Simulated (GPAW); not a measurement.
KBr (Fm-3m), treated twice.

It takes space group Fm-3m (No. 225, cubic). Conventional cell: a = 6.600 Å, b = 6.600 Å, c = 6.600 Å, α = 90.00°, β = 90.00°, γ = 90.00°. Nearest to K lie 6 Br at 3.30 Å. Nearest to Br lie 6 K at 3.30 Å. Farther neighbours and most contacts between anions are not listed.

```
K Br
1.0
     0.00000    3.30000    3.30000
     3.30000    0.00000    3.30000
     3.30000    3.30000    0.00000
K Br
1 1
Direct
  0.00000 0.00000 0.00000
  0.50000 0.50000 0.50000
```

The cell and positions come from the Crystallography Open Database and are kept as given unless a step says otherwise.

The first (GPAW, G0W0 on PBE, PAW, 4×4×4 mesh, 496 bands, screening to 210 eV, Godby-Needs plasmon pole) moved the gap on the mesh from 4.44 eV to 7.04 eV.

**Question.** What gap does the second give (GPAW, one-shot PBE0 on PBE, PAW, 4×4×4 mesh, static)?

6.33 eV, that is −0.72 eV from the first. A hybrid holds a fixed share of exchange, and no screening is computed.

Wall times in the study that this comes from, which may hold more runs than are used here (GPAW, KBr, 2 atoms, cutoff 450 eV), all on 8 MPI ranks of Arm Neoverse V1, shared host:

| run | level | k-mesh | bands | screening cutoff | frequencies | wall time |
| --- | --- | --- | --- | --- | --- | --- |
| SCF | PBE | 6×6×6 | – | – | – | 8.8 s |
| states at fixed density | PBE | 4×4×4 | 1078 | – | – | 18 s |
| G0W0 | PBE | 4×4×4 | 496 | 210 eV | plasmon pole | 8.6 min |
| hybrid levels | PBE0 on PBE | 4×4×4 | – | – | – | 5.3 s |

Each time is that of one step. Some steps read the files of earlier runs, which need not all be listed here.

[Paths, hosts, dates, memory and timing lines, banners, echoed tables and standing remarks are left out of the program output.]

[Logs are printed without paths, hosts, clocks, repeated set-up lines and the standing remarks that a program may print on its own settings, such as how far it seeks lower states.]

[Runs of the session that timed out or met a known fault of the program may be left out.]

[Hosts, paths, dates, database ids (printed as entryN), source tags and the programs' standing remarks are cut or masked in the printed files.]
